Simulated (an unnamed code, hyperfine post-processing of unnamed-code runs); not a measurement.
# From spin density to shift: 7Li in Rb2LiFeF6

A spin-polarised calculation (DFT, PBEsol+U, plane-wave PAW, default files (PAW set soft_2), collinear spin, scalar-relativistic; the unnamed code) with all Fe moments parallel (S = 2.5 each) puts a spin density ρ↑ − ρ↓ of 0.02379 e/Å³, counted along the moments, at one Li nucleus (4 Fe through links of 84° (3) and 173° (3)). Take g = 2, spin-only moments and Θ = 0 K (a pure Curie law); γ/2π of 7Li is 16.5483 MHz/T.

**Task.** Find the contact field, the hyperfine constant and the contact shift at 330 K and 290 K, supposing that the crystal is a paramagnet with these local moments at both.

1. A spin density ρ_s carries a moment density μB ρ_s, and the contact field is B_c = (2μ₀/3) μB ρ_s. For 1 e/Å³ that is 7.769 T, so B_c = 0.1848 T.

2. With H = A S·I summed over the ions, A = γB_c/(2πS) = 16.5483 × 0.1848 / 2.5 = 1.22 MHz.

3. In a field B0 the paramagnet reaches only a fraction of saturation, M/M_sat = g μB (S + 1) B0 / [3 k_B (T − Θ)]. At 330 K this is 4.7495e-03 per tesla, or 4.46 % at 9.4 T.

4. The shift is that fraction of B_c over B0, so B0 drops out: δ = 0.1848 × 4.7495e-03 × 10⁶ = 878 ppm at 330 K.

5. At 290 K it scales by (330 − Θ)/(290 − Θ) = 1.138, to 999 ppm.

6. The sign says that the spin at the nucleus is parallel to the Fe moments, as where half-filled orbitals delocalise onto the site. Over this level and the 2 others of the session's ladder with the same moment and an open gap (any hybrids aside), the field runs from 0.169 to 0.185 T. Orbital and pseudocontact parts are not included.

The run (unnamed code, SCF and fields at the nuclei, PBEsol+U, spin-polarised, Rb2LiFeF6, 20 atoms, k-mesh 5×5×5, cutoff 420 eV) took 55 s on 4 threads of Arm Neoverse V1, shared host.

[Hosts, paths, dates, database ids (printed as entryN), source tags and the programs' standing remarks are cut or masked in the printed files.]
